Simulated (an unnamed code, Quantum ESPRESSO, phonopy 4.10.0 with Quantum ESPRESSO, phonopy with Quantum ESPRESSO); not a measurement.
## Gd2O3 (P-3m1): zone-centre modes from displaced atoms

Is this structure of Gd2O3 (P-3m1) stable at the zone centre?

Program: Quantum ESPRESSO 7.5. Level of theory: DFT PBEsol, scalar-relativistic, plane waves, PseudoDojo norm-conserving, 4f in core pseudopotentials (first level). Results are calculated unless marked as measured.

Most raw output is cut from this account.

**1. The structure**

The structure is trigonal, space group P-3m1 (No. 164). Conventional cell: a = 3.729 Å, b = 3.729 Å, c = 5.894 Å, α = 90.00°, β = 90.00°, γ = 120.00°. Nearest to Gd lie 7 O at 2.24 to 2.60 Å. O has 6 Gd at 2.60 Å nearest. O has 4 Gd at 2.24 to 2.34 Å nearest. Farther neighbours and most contacts between anions are not listed.

**2. A first look**

A cheap run with smearing and empty bands tells whether the crystal has a gap, which sets the smearing width and the k meshes later on.

This step: DFT PBEsol, scalar-relativistic, plane waves, norm-conserving pseudopotentials, 4f in core (unnamed code).

The input, input.yaml:

```yaml
crystal:
  lattice:
    - [3.72852592, 0.0, 0.0]
    - [-1.86426296, 3.22899816, 0.0]
    - [0.0, 0.0, 5.89412876]
  atoms:
    - { symbol: Gd, position: [0.66666667, 0.33333333, 0.75212325] }
    - { symbol: Gd, position: [0.33333333, 0.66666667, 0.24787675] }
    - { symbol: O, position: [0.0, 0.0, 0.0] }
    - { symbol: O, position: [0.66666667, 0.33333333, 0.35431087] }
    - { symbol: O, position: [0.33333333, 0.66666667, 0.64568913] }
kpoints:
  mp_grid: { grid: [6, 6, 4] }
hamiltonian:
  xc: pbesol
  pseudopotentials:
    kind: nc
    paw: { Gd: "pseudopotentials/pbe/nc/lanthanide_3plus/Gd.nc.paw" }
scf:
  occupations: { method: gaussian, width: 0.1 }
output:
  forces: true
  stress: true
  eigenvalues: true
```

The run is started by

```console
$ dft run input.yaml --threads 4 --pin off --max-ram 9216MiB --backend cpu --events-out ev --progress --plain --runs-dir out
```

Wall time 3.1 s (4 threads of Arm Neoverse V1, shared host); peak memory 0.59 GiB.

Worked out from the results:

| Quantity | Value |
| --- | --- |
| pressure | -5.919 GPa |
| gap on the k-mesh | 4.002 eV |
| volume per atom | 14.19 Å³ |

A gap of 4.0 eV opens on this mesh, so the crystal is taken as an insulator; the start stands at -5.9 GPa.

**3. Relaxing the cell, Quantum ESPRESSO PBEsol**

A level has its own equilibrium cell, which is sought here. Plane waves with 4f in core potentials: the basis doesn't move with the atoms and converges with the cutoff.

This step: DFT PBEsol, scalar-relativistic, plane waves, PseudoDojo norm-conserving, 4f in core pseudopotentials (Quantum ESPRESSO 7.5).

The input, relax.py:

```python
import os
import numpy as np
from ase.io import read, write
from ase.calculators.espresso import Espresso, EspressoProfile
from ase.constraints import FixSymmetry
from ase.optimize import BFGS
from ase.filters import FrechetCellFilter

def calculator(label):
    return Espresso(profile=EspressoProfile(command='mpirun -n 4 pw.x -nk 4', pseudo_dir=os.path.abspath('pseudo')), directory=label,
                    pseudopotentials={'Gd': 'Gd.upf', 'O': 'O.upf'}, kpts=(6, 6, 4),
                    input_data=dict(ecutwfc=88.0, ecutrho=352.0, occupations='smearing', smearing='gaussian', degauss=0.002, conv_thr=1e-10,
                                    mixing_beta=0.7, electron_maxstep=200, tprnfor=True, tstress=True, disk_io='none', input_dft='pbesol'))

atoms = read('POSCAR')
atoms.set_constraint(FixSymmetry(atoms, symprec=1e-3))
atoms.calc = calculator('relax')
opt = BFGS(FrechetCellFilter(atoms), trajectory='relax.traj')
if not opt.run(fmax=0.002, steps=80):
    raise RuntimeError('relaxation not converged')
print('cell', atoms.cell.cellpar().round(4), 'volume per atom', round(atoms.get_volume() / len(atoms), 4))
```

The input, POSCAR:

```
Gd O 
 1.0000000000000000
     3.7285259200000000    0.0000000000000000    0.0000000000000000
    -1.8642629600000000    3.2289981600000002    0.0000000000000000
     0.0000000000000000    0.0000000000000000    5.8941287600000001
 Gd  O  
   2   3
Direct
  0.6666666700000000  0.3333333300000000  0.7521232500000000
  0.3333333300000000  0.6666666700000000  0.2478767500000000
  0.0000000000000000  0.0000000000000000  0.0000000000000000
  0.6666666700000000  0.3333333300000000  0.3543108700000001
  0.3333333300000000  0.6666666700000000  0.6456891299999999
```

The run is started by

```console
$ python relax.py
```

Relaxation path:

```
step  energy less that of the first step (eV)  largest force (eV/Å)  volume (Å³)
   1                                   0.0000                0.4337        70.96
   2                                  -0.0167                0.2633        70.63
   3                                  -0.0470                0.3214        69.23
   4                                  -0.0509                0.2850        69.00
   5                                  -0.0584                0.0271        68.24
   6                                  -0.0584                0.0236        68.26
   7                                  -0.0585                0.0079        68.28
   8                                  -0.0586                0.0078        68.26
   9                                  -0.0586                0.0114        68.23
  10                                  -0.0586                0.0139        68.20
  11                                  -0.0586                0.0135        68.17
  12                                  -0.0587                0.0087        68.16
  13                                  -0.0587                0.0028        68.17
  14                                  -0.0587                0.0015        68.19
```

```
conventional cell, symmetrised  before  after  change
                         a (Å)   3.729  3.681  -1.3 %
                         b (Å)   3.729  3.681  -1.3 %
                         c (Å)   5.894  5.810  -1.4 %
              volume (Å³/atom)   14.19  13.64  -3.9 %
```

Final coordinates:

```xyz
5
Lattice="3.6814 0.0000 0.0000 -1.8407 3.1882 0.0000 0.0000 0.0000 5.8100" Properties=species:S:1:pos:R:3 pbc="T T T"
Gd    1.8407    1.0627    4.3626
Gd    0.0000    2.1254    1.4473
O     0.0000    0.0000    0.0000
O     1.8407    1.0627    2.0612
O     0.0000    2.1254    3.7488
```

Worked out from the results:

```yaml
volume_per_atom: 13.64 Å³
```

The cutoff is raised for this step, since the stress converges more slowly than the forces and a low one would shrink the cell.

**4. Displaced cells, Quantum ESPRESSO PBEsol (own cell)**

At the zone centre all cells move alike, so single atoms of the unit cell are moved, by 0.01 Å along the few directions that symmetry leaves unlike.

The input, forces.py:

```python
import os
import numpy as np
from ase.io import read, write
from ase.calculators.espresso import Espresso, EspressoProfile
from glob import glob

def calculator(label):
    return Espresso(profile=EspressoProfile(command='mpirun -n 4 pw.x -nk 4', pseudo_dir=os.path.abspath('pseudo')), directory=label,
                    pseudopotentials={'Gd': 'Gd.upf', 'O': 'O.upf'}, kpts=(6, 6, 4),
                    input_data=dict(ecutwfc=72.0, ecutrho=288.0, occupations='smearing', smearing='gaussian', degauss=0.002, conv_thr=1e-10,
                                    mixing_beta=0.7, electron_maxstep=200, tprnfor=True, tstress=False, disk_io='none', input_dft='pbesol'))

forces = []
for name in sorted(glob('POSCAR-*')):
    atoms = read(name, format='vasp')
    atoms.calc = calculator(name.replace('POSCAR', 'disp'))
    forces.append(atoms.get_forces())
    print(name, 'energy', round(atoms.get_potential_energy(), 6), 'eV  largest force', round(float(abs(forces[-1]).max()), 5), 'eV/A', flush=True)
np.save('forces.npy', np.array(forces))
```

The input, POSCAR:

```
Gd O 
 1.0000000000000000
     3.6813645629383056    0.0000000000000000    0.0000000000000000
    -1.8406822814691530    3.1881552320963698    0.0000000000000000
     0.0000000000000000    0.0000000000000000    5.8099594000000012
 Gd  O  
   2   3
Direct
  0.6666666666666666  0.3333333333333334  0.7508906000000000
  0.3333333333333334  0.6666666666666667  0.2491094000000000
  0.0000000000000000  0.0000000000000000  0.0000000000000000
  0.6666666666666666  0.3333333333333334  0.3547657000000001
  0.3333333333333334  0.6666666666666667  0.6452343000000000
```

The input, displace.py:

```python
import phonopy
from phonopy.interface.calculator import read_crystal_structure, write_supercells_with_displacements

cell, info = read_crystal_structure('POSCAR', interface_mode='vasp')
ph = phonopy.Phonopy(cell, supercell_matrix=[1, 1, 1], primitive_matrix='P')
ph.generate_displacements(distance=0.01)
write_supercells_with_displacements('vasp', ph.supercell, ph.supercells_with_displacements)
ph.save('phonopy_disp.yaml')
print(len(ph.supercells_with_displacements), 'displaced supercells of', len(ph.supercell), 'atoms')
```

The run is started by

```console
$ python displace.py
$ python forces.py
```

The largest force components lie between 0.063 and 0.13 eV/Å.

**5. Force constants by phonopy, Quantum ESPRESSO PBEsol (own cell)**

Forces over shifts give the constants, symmetry fills in the rest, and the drift of the forces is removed so that the acoustic modes vanish at Γ.

The input, phonons.py:

```python
import numpy as np
import phonopy

ph = phonopy.load('phonopy_disp.yaml', produce_fc=False, is_nac=False)
f = np.load('forces.npy')
ph.forces = f - f.mean(axis=1, keepdims=True)
ph.produce_force_constants()
ph.symmetrize_force_constants()
ph.run_qpoints([[0, 0, 0]])
print('THz', np.round(ph.qpoints.frequencies[0], 3))
ph.set_irreps([0, 0, 0], degeneracy_tolerance=0.05)
ph.show_irreps()
```

The run is started by

```console
$ python phonons.py
```

Numbers from this step:

```yaml
highest_optical_zone_centre_mode_no_lo_to_term: 492.8 cm⁻¹
lowest_optical_zone_centre_mode: 106 cm⁻¹
```

No LO-TO term; unit eigenvectors of the mass-weighted matrix. Modes at Γ, with each element's share of the kinetic energy:

```
mode  frequency (cm⁻¹)  Gd %  O %
   1               0.0    87   13
   2               0.0    87   13
   3               0.0    87   13
   4             106.0    97    3
   5             106.0    97    3
   6             195.5    98    2
   7             207.2     8   92
   8             207.2     8   92
   9             235.5    12   88
  10             447.5     5   95
  11             447.5     5   95
  12             460.7     2   98
  13             478.4     1   99
  14             492.8     3   97
  15             492.8     3   97
```

Displacements in mode 4 (106.0 cm⁻¹), the largest set to 1:
```
Gd1  1.00  0.00  0.00
Gd2 -1.00  0.00  0.00
O3   0.00  0.00  0.00
O4  -0.51  0.00  0.00
O5   0.51  0.00  0.00
```

Displacements in mode 15 (492.8 cm⁻¹), the largest set to 1:
```
Gd1  0.05  0.00  0.00
Gd2 -0.05  0.00  0.00
O3   0.00  0.00  0.00
O4   1.00  0.00  0.00
O5  -1.00  0.00  0.00
```

The lowest optical mode at Γ lies at 106 cm⁻¹.

**6. Summary of results**

| Item | Value |
| --- | --- |
| space group after relaxation | P-3m1 |
| highest optical zone-centre mode (no LO-TO term) (first level) | 492.8 cm⁻¹ |

In words: With Quantum ESPRESSO PBEsol the optical modes of Gd2O3 at the zone centre run from 106 to 493 cm⁻¹, so it is stable at Γ. Without the LO-TO term the highest polar mode is the transverse one. No LO-TO term was added to the displaced-cell results, so polar modes near Γ lack their splitting. These are harmonic frequencies at zero temperature: anharmonic shifts and linewidths and thermal expansion are left out. Spin-orbit coupling is left out, which can matter for the heavy elements here. The 4f electrons are frozen in the core as for a trivalent ion, in files made for PBE, so their moments and any magnetic order are left out. The structure comes from a database and need not be the phase that is stable at ambient conditions.

[Host names and launcher messages were left out of these logs when they were recorded.]

[Logs are printed without paths, hosts, clocks, repeated set-up lines and the standing remarks that a program may print on its own settings, such as how far it seeks lower states.]

[Hosts, paths, dates, database ids (printed as entryN), source tags and the programs' standing remarks are cut or masked in the printed files.]
